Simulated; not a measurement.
Rows from a G0W0 calculation on PbI2 (P6_3mc) (G0W0 on LDA, plane waves, PAW; 6×6×2 mesh, 1872 empty bands, screening to 221 eV, hard PAW files), in eV. Spin-orbit coupling is left out.

| row | k | band | start | Σx | Σc at the solution | Vxc |
| --- | --- | --- | --- | --- | --- | --- |
| A | Γ | v1 | 5.407 | -17.245 | 0.885 | -15.664 |
| B | Γ | c1 | 7.438 | -7.520 | -3.624 | -11.535 |
| C | Γ | c2 | 7.689 | -7.661 | -3.586 | -11.607 |
| D | Γ | v2 | 4.667 | -17.447 | 1.619 | -15.013 |

Question: Give the quasiparticle energies and the shift of each level.

The quasiparticle equation reads E = start + Σx + Σc(E) − Vxc.

| row | E (eV) | shift (eV) |
| --- | --- | --- |
| A | 4.711 | −0.695 |
| B | 7.829 | +0.391 |
| C | 8.049 | +0.359 |
| D | 3.852 | −0.815 |

The gap over the computed points goes from 2.03 eV to 3.12 eV.

Limits: not at the basis limit; no spin-orbit coupling.

Run time: 6.6 min on 1 × NVIDIA H100 80GB HBM3 (shared by up to 3 runs) with 3 threads of AMD EPYC 7R13 (Zen 3), shared host (G0W0, LDA, PbI2, 6 atoms, k-mesh 6×6×2, cutoff 580 eV, 1872 empty bands, screening cutoff 221 eV, contour deformation).

[Runs of the session that timed out or met a known fault of the program may be left out.]

[Cells called generated may have been cut or substituted from an entry of the Crystallography Open Database or the Materials Project.]

[Hosts, paths, dates, database ids (printed as entryN), source tags and the programs' standing remarks are cut or masked in the printed files.]
